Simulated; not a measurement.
# TlBr (Fm-3m): converging a phonon calculation, part 2 of 3

Wanted: convergence of the phonons of TlBr (Fm-3m) against cost.

DFT LDA, scalar-relativistic, plane waves, PAW; PAW set soft_1.

So far, highest frequency on the path or at a solved wavevector (cm⁻¹): step 3 (response at finite wavevector) 114; step 4 (q mesh 2×2×2) 114. The relaxed cell has a = 6.422 Å (conventional setting).

## (7) The series together

Times are for 4 threads of AMD EPYC 9R45, shared host. The runs compared:

```csv
no.,q mesh,k-mesh,lowest frequency on the path (cm⁻¹),time,memory (GiB)
1,2×2×2,8×8×8,0,5.5 s,0.68
2,3×3×3,9×9×9,-23.71,18 s,1.1
3,6×6×6,12×12×12,0,4.6 min,3.1
```

The phonon density of states has structure finer than the step of the table below, so its rows give means over 2.5 cm⁻¹, whole bins alone (the curve runs from 0.5 to 114 cm⁻¹). Peaks (cm⁻¹: height): 2×2×2, 8×8×8 36.50: 0.222, 52.50: 0.0735, 74.50: 0.212; 3×3×3, 9×9×9 38.50: 0.148, 54.50: 0.0611, 71.50: 0.182; 6×6×6, 12×12×12 38.50: 0.236, 52.50: 0.0745, 70.50: 0.164, 84.50: 0.139, 92.50: 0.0488.

The runs together. Phonon density of states against wavenumber; means over each step; values in 1/cm⁻¹/cell:

```csv
wavenumber (cm⁻¹),"2×2×2, 8×8×8","3×3×3, 9×9×9","6×6×6, 12×12×12"
2.5,5.5e-5,0.00680,1.2e-4
5.0,1.9e-4,0.00836,7.7e-4
7.5,4.6e-4,0.00987,0.00299
10.0,0.00120,0.0144,0.00706
12.5,0.00195,0.0261,0.0139
15.0,0.00415,0.0438,0.0327
17.5,0.00917,0.0523,0.0528
20.0,0.0156,0.0554,0.0649
22.5,0.0258,0.0565,0.0797
25.0,0.0442,0.0550,0.0685
27.5,0.0742,0.0566,0.0661
30.0,0.107,0.0616,0.0705
32.5,0.147,0.0720,0.0797
35.0,0.196,0.0942,0.101
37.5,0.174,0.131,0.159
40.0,0.0559,0.0834,0.0560
42.5,0.0191,0.0178,0.0191
45.0,0.0273,0.0215,0.0259
47.5,0.0337,0.0317,0.0395
50.0,0.0436,0.0413,0.0544
52.5,0.0611,0.0483,0.0659
55.0,0.0500,0.0586,0.0507
57.5,0.0456,0.0494,0.0437
60.0,0.0284,0.0408,0.0269
62.5,0.0187,0.0224,0.0109
65.0,0.0189,0.0206,0.0166
67.5,0.0342,0.0637,0.0647
70.0,0.0814,0.150,0.140
72.5,0.144,0.152,0.118
75.0,0.197,0.110,0.0927
77.5,0.161,0.0946,0.0894
80.0,0.137,0.0888,0.0941
82.5,0.124,0.0872,0.111
85.0,0.0706,0.0777,0.115
87.5,0.0269,0.0468,0.0318
90.0,0.0240,0.0289,0.0309
92.5,0.0245,0.0360,0.0475
95.0,0.0249,0.0386,0.0461
97.5,0.0256,0.0347,0.0424
100.0,0.0264,0.0332,0.0392
102.5,0.0273,0.0330,0.0372
105.0,0.0251,0.0337,0.0322
107.5,0.0187,0.0318,0.0225
110.0,0.0141,0.0262,0.0176
112.5,0.00855,0.0208,0.0152
```

The runs together, line Br. Table of partial phonon density of states, Br by wavenumber; read off at these points; values in 1/cm⁻¹/cell:

```csv
wavenumber (cm⁻¹),"2×2×2, 8×8×8","3×3×3, 9×9×9","6×6×6, 12×12×12"
-10.00,0,0.00136,0
-7.50,0,0.00188,0
-5.00,0,0.00182,0
-2.50,2.7e-5,9.1e-4,2.7e-5
0.00,5.0e-5,4.0e-4,6.1e-5
2.50,2.6e-5,9.9e-4,1.5e-4
5.00,1.3e-5,0.00256,4.4e-4
7.50,1.4e-4,0.00412,0.00104
10.00,4.8e-4,0.00638,0.00247
12.50,6.8e-4,0.00902,0.00559
15.00,0.00140,0.0136,0.0102
17.50,0.00281,0.0167,0.0155
20.00,0.00450,0.0157,0.0199
22.50,0.00706,0.0144,0.0211
25.00,0.0109,0.0143,0.0188
27.50,0.0153,0.0128,0.0141
30.00,0.0194,0.0105,0.0131
32.50,0.0212,0.00943,0.0122
35.00,0.0182,0.009,0.00975
37.50,0.0108,0.00711,0.00679
40.00,0.00563,0.00387,0.00444
42.50,0.00444,0.00294,0.00387
45.00,0.00400,0.00348,0.00422
47.50,0.00476,0.00398,0.00530
50.00,0.00572,0.00486,0.00728
52.50,0.00586,0.00599,0.00774
55.00,0.00505,0.00605,0.00677
57.50,0.00355,0.00516,0.00519
60.00,0.00219,0.00380,0.00334
62.50,0.00249,0.00341,0.00361
65.00,0.00871,0.0123,0.0151
67.50,0.0289,0.0453,0.0479
70.00,0.0677,0.0912,0.0805
71.40,0.0943,0.103,0.0850
72.50,0.118,0.101,0.0815
75.00,0.150,0.0866,0.0720
75.70,0.151,0.0834,0.0710
77.50,0.141,0.0789,0.0731
80.00,0.122,0.0772,0.0823
82.50,0.106,0.0802,0.0955
83.50,0.0937,0.0790,0.0987
85.00,0.0682,0.0710,0.0901
87.50,0.0361,0.0483,0.0498
90.00,0.0237,0.0337,0.0336
92.50,0.0222,0.0343,0.0416
95.00,0.0237,0.0358,0.0435
97.50,0.0230,0.0337,0.0403
100.00,0.0237,0.0324,0.0369
102.50,0.0237,0.0312,0.0338
105.00,0.0211,0.0311,0.0281
107.50,0.0161,0.0285,0.0204
110.00,0.0113,0.0230,0.0149
112.50,0.00653,0.0160,0.0109
115.00,0.00215,0.00683,0.00510
117.50,2.8e-4,0.00115,9.3e-4
120.00,7.8e-6,5.5e-5,5.0e-5
122.50,0,0,0
```

## (8) Another k mesh, k-mesh 2×2×2, q mesh 2×2×2

The k mesh is changed to 2×2×2 on a small fixed q mesh, to find the coarsest that serves.

File input.yaml:

```yaml
crystal:
  lattice:
    - [0.0, 3.2107813411, 3.2107813411]
    - [3.2107813411, 0.0, 3.2107813411]
    - [3.2107813411, 3.2107813411, 0.0]
  atoms:
    - { symbol: Tl, position: [0.0, 0.0, 0.0] }
    - { symbol: Br, position: [0.5, 0.5, 0.5] }
kpoints:
  mp_grid: { grid: [2, 2, 2] }
hamiltonian:
  xc: lda
  pseudopotentials: { kind: paw, paw: { folder: soft_1 }, xc_functional: pbe }
scf:
  occupations: { method: fixed }
output:
  eigenvalues: true
phonons:
  method: dfpt
  dielectric: true
  rigid_motions: translations
  qmesh: [2, 2, 2]
  temperatures: { t_max: 1000, t_step: 50 }
  qpath:
    path:
      - [[0.0, 0.0, 0.0], [0.5, 0.0, 0.5], [0.625, 0.25, 0.625]]
      - [[0.375, 0.375, 0.75], [0.0, 0.0, 0.0], [0.5, 0.5, 0.5], [0.5, 0.25, 0.75], [0.5, 0.0, 0.5]]
    npoints: 10
```

Launch:

```console
dft run input.yaml --threads 4 --pin off --max-ram 10240MiB --backend cpu --events-out ev --progress --plain --runs-dir out
```

Numbers of over 12 decimals in the logs are rounded to 6 here.

The program printed:

```text
[...]
Crystal: 2 atoms, lattice volume = 66.201 Å³
Basis set: ecut = 420 eV, 1291 PW (Γ), exchange–correlation on 64×64×64 points (8 copies of the dense FFT grid, shifted against one another)
Bands: 14, of which v1, the nominal top of the filled ones, is band 10 counted from 1 (9 counted from 0)
Symmetry: 48 space group operations
k-points: 4 of 8 (irreducible under 8 space group operations)
[...]
SCF iter   1: F=—  HF=-13843.384786 eV  |F-HF|=—  |Δ(HF+E_count)|=         —  Δρ=2.53e-2  dr2=7.94e-1  ethr=3.10e-3  ⟨swp⟩=4.8  Hψ=256  notcnv=0  defer=4
[...]
SCF iter   8: F=-13843.050793 eV  HF=-13843.050793 eV  |F-HF|=5.46e-12  |Δ(HF+E_count)|=  3.46e-11  Δρ=6.36e-8  dr2=2.00e-12  ethr=1.00e-12  ⟨swp⟩=7.0  Hψ=314  notcnv=0
SCF 1 converged in 8 iterations: F = -13843.050793 eV  dr2 = 2.00e-12
[...]
DFPT response loops at Γ: preconditioner auto → none (the input reference at scf.mixing.eps_inf says where Resta's filter doesn't serve); β = 0.50; Broyden in place of MSR1
── the response to a field inside a basis, on 8×8×8 k-points: an SCF that follows is theirs, and a resumed run solves both again ──
Bands: 11, of which v1, the nominal top of the filled ones, is band 10 counted from 1 (9 counted from 0)
k-points: 60 of 512 (irreducible under 12 space group operations)
[...]
Eigensolver: Dense (60 Hₖ)
SCF iter   1: F=—  HF=-13843.527529 eV  |F-HF|=—  |Δ(HF+E_count)|=         —  Δρ=6.55e-3  dr2=6.12e-2  ethr=1.00e-1
[...]
SCF iter   5: F=-13843.507831 eV  HF=-13843.507831 eV  |F-HF|=3.91e-8  |Δ(HF+E_count)|=   2.00e-6  Δρ=1.43e-5  dr2=6.44e-8  ethr=8.16e-8
SCF 1 converged in 5 iterations: F = -13843.507831 eV  dr2 = 6.44e-8
[...]
WARN: field response: ε∞ stands inside a basis, on 8×8×8 points; the force constants stand on the 2×2×2 k-mesh, whose period is 7.37 times the interband length at k = (0.0000, 0.0000, -0.5000), direct gap 1.368 eV, under 14: take them and everything formed from them as unconverged, and compare with a denser kpoints.mp_grid
[...]
SCF converged after 8 iterations
Free energy (F): -13843.050793 eV
[...]
Internal energy: -13843.050793 eV  (E = F + TS)
E sigma→0 (E₀):  -13843.050793 eV
Fermi energy:    5.134153 eV
[...]
--- Band table (eV) ---
  k-point 0: bands = [... 6 lower, 0.3605, 3.0020, 3.0020, 3.0020, 11.1730, 11.1730, 11.1730, 12.7442]
  k-point 1: bands = [... 6 lower, -0.9710, 3.2488, 3.2488, 5.1342, 6.5020, 8.6937, 8.6937, 13.7040]
  k-point 2: bands = [... 6 lower, 0.6241, 1.2204, 2.3016, 2.3016, 10.1932, 10.2808, 11.0128, 11.0128]
  k-point 3: bands = [... 6 lower, 0.6241, 1.2204, 2.3016, 2.3016, 10.1932, 10.2808, 11.0128, 11.0128]
--- Phonons (Γ-DFPT): 2 representative perturbations + reference, on 4 of 8 k-points (Σ response iterations 5) ---
  k mesh reduced under 8 symmetry operations, with k and −k counted as one. Each operation leaves every solved perturbation unchanged. A smaller set is not considered because the run solves the response to a homogeneous field
  ASR residual: 1.224e-4 → 0.000e0 eV/Å²; symmetrization residual: 5.249e-6 eV/Å²
  ASR residual per site (eV/Å²): 1.22e-4 3.28e-5
  Γ frequencies (cm⁻¹): -78.96 -78.96 -78.96 0.00 0.00 0.00
  ε∞ (high-frequency dielectric tensor):
        6.004747     0.000000    -0.000000
        0.000000     6.004747    -0.000000
       -0.000000    -0.000000     6.004747
  softest optical mode at Γ: -78.96 cm⁻¹; the repairs (sum rule, projections) moved no ω² at Γ by more than (0.52 cm⁻¹)²
  Born effective charges Z* (e; rows j = field, columns β = displacement):
    site 0:
         1.98955   -0.00000   -0.00000
         0.00000    1.98955   -0.00000
         0.00000    0.00000    1.98955
    site 1:
        -1.98955    0.00000    0.00000
        -0.00000   -1.98955    0.00000
        -0.00000   -0.00000   -1.98955
  Z* charge neutrality: 1.732e-3 e pre-enforcement
  solved inside a basis spanned on kpoints, on 8×8×8 k-points, its susceptibility summed on 10×10×10: ε∞ is read to err by 2.2e-2, Z* by 1.6e-2 e (field_mesh: kpoints solves on kpoints); Z* is corrected for what the basis lacks
  optical modes at Γ without the LO–TO term, one row a degenerate level:
      ω (cm⁻¹)  modes    IR ((D/Å)²/amu)
        -78.96      3             4.7691
  optical modes at Γ + LO–TO along q̂ = [1.0000, 0.0000, 0.0000]:
      ω (cm⁻¹)  modes    IR ((D/Å)²/amu)
        -78.96      2             3.1794
         47.91      1             1.5897
  optical modes at Γ + LO–TO along q̂ = [0.0000, 1.0000, 0.0000]:
      ω (cm⁻¹)  modes    IR ((D/Å)²/amu)
        -78.96      2             3.1794
         47.91      1             1.5897
  optical modes at Γ + LO–TO along q̂ = [0.0000, 0.0000, 1.0000]:
      ω (cm⁻¹)  modes    IR ((D/Å)²/amu)
        -78.96      2             3.1794
         47.91      1             1.5897
--- Phonons (arbitrary-q DFPT): 3 irreducible q on the 2×2×2 mesh ---
[...]
interpolated dispersion: 63 rows × 6 modes
[...]
```

Wall time 4.1 s (4 threads of AMD EPYC 9R45, shared host); peak memory 0.6 GiB; 14 s of CPU time.

The run finished; it serves as a test, and its numbers are not taken as the result.

## (9) Another k mesh, k-mesh 4×4×4, q mesh 2×2×2

The k mesh is changed to 4×4×4 on a small fixed q mesh, to find the coarsest that serves.

Changes to input.yaml since step 8:

```diff
@@ -9,3 +9,3 @@
 kpoints:
-  mp_grid: { grid: [2, 2, 2] }
+  mp_grid: { grid: [4, 4, 4] }
 hamiltonian:
```

The program printed:

```text
[...]
Crystal: 2 atoms, lattice volume = 66.201 Å³
Basis set: ecut = 420 eV, 1291 PW (Γ), exchange–correlation on 64×64×64 points (8 copies of the dense FFT grid, shifted against one another)
Bands: 14, of which v1, the nominal top of the filled ones, is band 10 counted from 1 (9 counted from 0)
Symmetry: 48 space group operations
k-points: 13 of 64 (irreducible under 8 space group operations, time reversal used)
[...]
SCF iter   1: F=—  HF=-13843.953777 eV  |F-HF|=—  |Δ(HF+E_count)|=         —  Δρ=2.89e-2  dr2=1.18e0  ethr=3.10e-3  ⟨swp⟩=4.2  Hψ=817  notcnv=0  defer=13
[...]
SCF iter   8: F=-13843.502206 eV  HF=-13843.502206 eV  |F-HF|=3.64e-12  |Δ(HF+E_count)|=  5.35e-10  Δρ=1.37e-7  dr2=1.49e-11  ethr=1.00e-12  ⟨swp⟩=7.5  Hψ=1087  notcnv=0
SCF 1 converged in 8 iterations: F = -13843.502206 eV  dr2 = 1.49e-11
[...]
Bands: 11, of which v1, the nominal top of the filled ones, is band 10 counted from 1 (9 counted from 0)
k-points: 60 of 512 (irreducible under 12 space group operations)
[...]
Eigensolver: Dense (60 Hₖ)
SCF iter   1: F=—  HF=-13843.508266 eV  |F-HF|=—  |Δ(HF+E_count)|=         —  Δρ=1.58e-4  dr2=2.59e-5  ethr=1.00e-1
[...]
SCF iter   4: F=-13843.508260 eV  HF=-13843.508260 eV  |F-HF|=1.92e-8  |Δ(HF+E_count)|=   4.69e-8  Δρ=5.02e-6  dr2=2.15e-8  ethr=1.96e-9
SCF 1 converged in 4 iterations: F = -13843.508260 eV  dr2 = 2.15e-8
[...]
SCF converged after 8 iterations
Free energy (F): -13843.502206 eV
[...]
Internal energy: -13843.502206 eV  (E = F + TS)
E sigma→0 (E₀):  -13843.502206 eV
Fermi energy:    4.988182 eV
[...]
--- Band table (eV; the first three rows and the last of 13) ---
  k-point 0: bands = [... 6 lower, 0.3574, 2.7875, 2.7875, 2.7875, 11.1798, 11.1798, 11.1798, 12.6988]
  k-point 1: bands = [... 6 lower, -0.4497, 2.9004, 2.9004, 3.8480, 8.3250, 9.6360, 9.6360, 12.5182]
  k-point 2: bands = [... 6 lower, -1.0057, 3.0295, 3.0295, 4.9882, 6.4823, 8.6921, 8.6921, 13.6546]
  k-point 12: bands = [... 6 lower, -0.0419, 1.5751, 1.5751, 3.8820, 8.4869, 9.8215, 9.8215, 13.7547]
[...]
ASR residual: 1.972e-4 → 0.000e0 eV/Å²; symmetrization residual: 1.157e-5 eV/Å²
  ASR residual per site (eV/Å²): 1.97e-4 8.51e-5
  Γ frequencies (cm⁻¹): 0.00 0.00 0.00 63.66 63.66 63.66
  ε∞ (high-frequency dielectric tensor):
        6.001463     0.000000    -0.000000
        0.000000     6.001463     0.000000
       -0.000000     0.000000     6.001463
  ε⁰ (static dielectric tensor: ions relaxed, cell fixed):
       18.645367     0.000000    -0.000000
        0.000000    18.645367    -0.000000
       -0.000000    -0.000000    18.645367
  ε⁰ − ε∞ (ionic part):
       12.643904     0.000000    -0.000000
        0.000000    12.643904    -0.000000
       -0.000000    -0.000000    12.643904
[...]
Born effective charges Z* (e; rows j = field, columns β = displacement):
    site 0:
         1.98986    0.00000    0.00000
         0.00000    1.98986   -0.00000
        -0.00000    0.00000    1.98986
    site 1:
        -1.98986   -0.00000   -0.00000
        -0.00000   -1.98986    0.00000
         0.00000   -0.00000   -1.98986
  Z* charge neutrality: 3.553e-3 e pre-enforcement
[...]
optical modes at Γ without the LO–TO term, one row a degenerate level:
      ω (cm⁻¹)  modes    IR ((D/Å)²/amu)
         63.66      3             4.7706
  optical modes at Γ + LO–TO along q̂ = [1.0000, 0.0000, 0.0000]:
      ω (cm⁻¹)  modes    IR ((D/Å)²/amu)
         63.66      2             3.1804
        112.20      1             1.5902
  optical modes at Γ + LO–TO along q̂ = [0.0000, 1.0000, 0.0000]:
      ω (cm⁻¹)  modes    IR ((D/Å)²/amu)
         63.66      2             3.1804
        112.20      1             1.5902
  optical modes at Γ + LO–TO along q̂ = [0.0000, 0.0000, 1.0000]:
      ω (cm⁻¹)  modes    IR ((D/Å)²/amu)
         63.66      2             3.1804
        112.20      1             1.5902
--- Phonons (arbitrary-q DFPT): 3 irreducible q on the 2×2×2 mesh ---
[...]
interpolated dispersion: 63 rows × 6 modes
[...]
```

It took 4.8 s on 4 threads; peak memory 0.53 GiB; 16 s of CPU time.

The run finished; it serves as a test, and its numbers are not taken as the result.

## (10) Another k mesh, k-mesh 6×6×6, q mesh 2×2×2

The k mesh is changed to 6×6×6 on a small fixed q mesh, to find the coarsest that serves.

Changes to input.yaml since step 9:

```diff
@@ -9,3 +9,3 @@
 kpoints:
-  mp_grid: { grid: [4, 4, 4] }
+  mp_grid: { grid: [6, 6, 6] }
 hamiltonian:
```

The program printed:

```text
[...]
Crystal: 2 atoms, lattice volume = 66.201 Å³
Basis set: ecut = 420 eV, 1291 PW (Γ), exchange–correlation on 64×64×64 points (8 copies of the dense FFT grid, shifted against one another)
Bands: 14, of which v1, the nominal top of the filled ones, is band 10 counted from 1 (9 counted from 0)
Symmetry: 48 space group operations
k-points: 30 of 216 (irreducible under 8 space group operations, time reversal used)
[...]
optical modes at Γ + LO–TO along q̂ = [0.0000, 1.0000, 0.0000]:
      ω (cm⁻¹)  modes    IR ((D/Å)²/amu)
         67.28      2             3.1801
        114.29      1             1.5900
  optical modes at Γ + LO–TO along q̂ = [0.0000, 0.0000, 1.0000]:
      ω (cm⁻¹)  modes    IR ((D/Å)²/amu)
         67.28      2             3.1801
        114.29      1             1.5900
--- Phonons (arbitrary-q DFPT): 3 irreducible q on the 2×2×2 mesh ---
[...]
interpolated dispersion: 63 rows × 6 modes
[...]
[key lines of the parts left out:]
SCF converged after 8 iterations
Free energy (F): -13843.509099 eV
Fermi energy:    4.984777 eV
```

Elapsed: 6.5 s, on 4 threads; peak memory 0.59 GiB; 23 s of CPU time.

The highest optical mode at the zone centre (no LO-TO term) is 67.3 cm⁻¹, -0.3 cm⁻¹ against the base run.

The log warns of the k mesh: “the force constants stand on the 6×6×6 k-mesh, whose period is 12.65 times the interband length at k = (0.0000, 0.0000, -0.5000), direct gap 1.497 eV, under 14: take them and everything formed from them as unconverged”.

## (11) Another k mesh, q mesh 2×2×2

The k mesh is changed to 8×8×8 on a small fixed q mesh, to find the coarsest that serves.

Changes to input.yaml since step 10:

```diff
@@ -9,3 +9,3 @@
 kpoints:
-  mp_grid: { grid: [6, 6, 6] }
+  mp_grid: { grid: [8, 8, 8] }
 hamiltonian:
```

The program printed:

```text
[...]
Crystal: 2 atoms, lattice volume = 66.201 Å³
Basis set: ecut = 420 eV, 1291 PW (Γ), exchange–correlation on 64×64×64 points (8 copies of the dense FFT grid, shifted against one another)
Bands: 14, of which v1, the nominal top of the filled ones, is band 10 counted from 1 (9 counted from 0)
Symmetry: 48 space group operations
k-points: 59 of 512 (irreducible under 8 space group operations, time reversal used)
[...]
optical modes at Γ + LO–TO along q̂ = [0.0000, 1.0000, 0.0000]:
      ω (cm⁻¹)  modes    IR ((D/Å)²/amu)
         67.57      2             3.1801
        114.46      1             1.5901
  optical modes at Γ + LO–TO along q̂ = [0.0000, 0.0000, 1.0000]:
      ω (cm⁻¹)  modes    IR ((D/Å)²/amu)
         67.57      2             3.1801
        114.46      1             1.5901
--- Phonons (arbitrary-q DFPT): 3 irreducible q on the 2×2×2 mesh ---
[...]
interpolated dispersion: 63 rows × 6 modes
[...]
[key lines of the parts left out:]
SCF converged after 8 iterations
Free energy (F): -13843.509417 eV
Fermi energy:    4.984528 eV
```

The job ended after 9.2 s (4 threads; peak memory 0.69 GiB; 34 s of CPU time).

The highest optical mode at the zone centre (no LO-TO term) is 67.6 cm⁻¹, +0.0 cm⁻¹ against the base run.

## (12) Another k mesh, k-mesh 12×12×12, q mesh 2×2×2

The k mesh is changed to 12×12×12 on a small fixed q mesh, to find the coarsest that serves.

Changes to input.yaml since step 11:

```diff
@@ -9,3 +9,3 @@
 kpoints:
-  mp_grid: { grid: [8, 8, 8] }
+  mp_grid: { grid: [12, 12, 12] }
 hamiltonian:
```

The program printed:

```text
[...]
Crystal: 2 atoms, lattice volume = 66.201 Å³
Basis set: ecut = 420 eV, 1291 PW (Γ), exchange–correlation on 64×64×64 points (8 copies of the dense FFT grid, shifted against one another)
Bands: 14, of which v1, the nominal top of the filled ones, is band 10 counted from 1 (9 counted from 0)
Symmetry: 48 space group operations
k-points: 163 of 1728 (irreducible under 8 space group operations, time reversal used)
[...]
optical modes at Γ + LO–TO along q̂ = [0.0000, 1.0000, 0.0000]:
      ω (cm⁻¹)  modes    IR ((D/Å)²/amu)
         67.61      2             3.1794
        114.45      1             1.5897
  optical modes at Γ + LO–TO along q̂ = [0.0000, 0.0000, 1.0000]:
      ω (cm⁻¹)  modes    IR ((D/Å)²/amu)
         67.61      2             3.1794
        114.45      1             1.5897
--- Phonons (arbitrary-q DFPT): 3 irreducible q on the 2×2×2 mesh ---
[...]
interpolated dispersion: 63 rows × 6 modes
[...]
[key lines of the parts left out:]
SCF converged after 8 iterations
Free energy (F): -13843.509449 eV
Fermi energy:    4.984491 eV
```

Run time: 23 s. Hardware: 4 threads; peak memory 1.2 GiB.

Frequencies (cm⁻¹) solved at each irreducible wavevector; negative means imaginary. Frequencies by wavevector, by row:

```csv
q in reciprocal lattice units,star,mode 1,mode 2,mode 3,mode 4,mode 5,mode 6
0 0 0,1,0,0,0,67.6,67.6,67.6
0 0 -0.5,4,39.2,39.2,68.1,86.8,86.8,105
0 -0.5 -0.5,3,14.2,14.2,20.6,64.3,67.1,67.1
```

The highest optical mode at the zone centre (no LO-TO term) is 67.6 cm⁻¹, +0.0 cm⁻¹ against the base run.

## (13) Comparing the runs

Times are for 4 threads of AMD EPYC 9R45, shared host. Results by setting:

```csv
no.,k-mesh,lowest mode on the q mesh (acoustic modes at Γ apart) (cm⁻¹),highest frequency on the path or at a solved wavevector (cm⁻¹),time,memory (GiB)
1,6×6×6,13.6,114.3,6.5 s,0.59
2,8×8×8,14.12,114.5,9.2 s,0.69
3,12×12×12,14.19,114.5,23 s,1.2
```

The runs together. Table of phonon density of states by wavenumber; read off at these points; values in 1/cm⁻¹/cell:

```csv
wavenumber (cm⁻¹),6×6×6,8×8×8,12×12×12
0.5,0,0,0
3.5,9.0e-5,9.0e-5,9.0e-5
6.5,3.1e-4,3.1e-4,3.1e-4
9.5,0.00113,0.00113,0.00113
12.5,0.00191,0.00192,0.00192
15.5,0.0056,0.00485,0.00475
18.5,0.0115,0.0112,0.0112
22.5,0.0261,0.0251,0.0250
25.5,0.0492,0.0477,0.0475
28.5,0.0857,0.0841,0.0838
31.5,0.131,0.134,0.134
34.5,0.183,0.184,0.184
36.5,0.217,0.222,0.223
37.5,0.166,0.168,0.169
40.5,0.0148,0.0148,0.0148
43.5,0.0219,0.0217,0.0217
46.5,0.0307,0.0307,0.0307
49.5,0.0401,0.0401,0.0401
52.5,0.0728,0.0735,0.0735
55.5,0.0478,0.0480,0.0480
59.5,0.0301,0.0303,0.0303
62.5,0.0183,0.0183,0.0183
65.5,0.0222,0.0215,0.0213
68.5,0.0537,0.0508,0.0504
71.5,0.123,0.120,0.120
74.5,0.211,0.212,0.212
77.5,0.157,0.159,0.159
80.5,0.133,0.134,0.134
83.5,0.121,0.122,0.122
86.5,0.0297,0.0307,0.0308
89.5,0.0239,0.0239,0.0239
92.5,0.0245,0.0245,0.0245
96.5,0.0253,0.0253,0.0253
99.5,0.0262,0.0262,0.0263
102.5,0.0274,0.0274,0.0274
105.5,0.0233,0.0233,0.0233
108.5,0.0167,0.0167,0.0167
111.5,0.0111,0.0113,0.0113
114.5,5.0e-5,3.5e-4,3.4e-4
```

The runs together, line C_V. The C_V, 6×6×6 = 8×8×8 = 12×12×12 by temperature:

```csv
temperature (K),"C_V, 6×6×6 = 8×8×8 = 12×12×12 (J/mol-atom/K)"
0,0
50,19.3
100,23.3
150,24.2
200,24.5
250,24.7
300,24.7
350,24.8
400,24.8
450,24.9
500,24.9
550,24.9
600,24.9
650,24.9
700,24.9
750,24.9
800,24.9
850,24.9
900,24.9
950,24.9
1000,24.9
```

(Part 2 of 3 ends here.)

[Logs are printed without paths, hosts, clocks, repeated set-up lines and the standing remarks that a program may print on its own settings, such as how far it seeks lower states.]

[Hosts, paths, dates, database ids (printed as entryN), source tags and the programs' standing remarks are cut or masked in the printed files.]
